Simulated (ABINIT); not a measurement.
An input for ABINIT 10.8.3 (GeSe (Pnma)):

```
acell 3*1.0 Angstrom
rprim 
  10.790000000000 0.000000000000 0.000000000000
  0.000000000000 3.820000000000 0.000000000000
  0.000000000000 0.000000000000 4.380000000000
ntypat 2
znucl 32 34
natom 8
typat 1 1 1 1 2 2 2 2
xred 
  0.121000000000 0.750000000000 0.894000000000
  0.621000000000 0.750000000000 0.606000000000
  0.379000000000 0.250000000000 0.394000000000
  0.879000000000 0.250000000000 0.106000000000
  0.852000000000 0.750000000000 0.497000000000
  0.352000000000 0.750000000000 0.003000000000
  0.648000000000 0.250000000000 0.997000000000
  0.148000000000 0.250000000000 0.503000000000
pp_dirpath "pseudos"
pseudos "Ge.upf, Se.upf"
ecut 39
ngkpt 1 4 2
nshiftk 1
shiftk 0 0 0
kptopt 1
chksymbreak 0
iscf -2
irdden 1
istwfk *1
nband 137
nbdbuf 12
tolwfr 1e-09
nstep 60
prtvol 0
indata_prefix "in"
outdata_prefix "out"
tmpdata_prefix "tmp"
```

The database entry behind the starting cell differs from later determinations by our own check (about 0.3 % short), so it need not match the best structure at ambient conditions.

```sh
OMP_NUM_THREADS=1 mpirun -n 4 abinit run.abi > log
```

Estimate wall time and host memory on 4 MPI ranks of Arm Neoverse V1, shared host.

It took 2.9 min; on shared hardware allow 88 s to 5.8 min. Peak host memory was 0.59 GiB.

[Paths, hosts, dates, memory and timing lines, banners, echoed tables and standing remarks are left out of the program output.]

[Logs are printed without paths, hosts, clocks, repeated set-up lines and the standing remarks that a program may print on its own settings, such as how far it seeks lower states.]

[Runs of the session that timed out or met a known fault of the program may be left out.]

[Hosts, paths, dates, database ids (printed as entryN), source tags and the programs' standing remarks are cut or masked in the printed files.]

[G0W0 gaps are taken among the corrected bands and points alone; a level outside them can change the order at an edge.]

[Where the unnamed code stands beside ABINIT at settings called matched, ABINIT's density can come from a denser mesh and the files from another edition; pairs whose starting gaps differed by over 0.03 eV were left out, so agreement reads better than it is.]
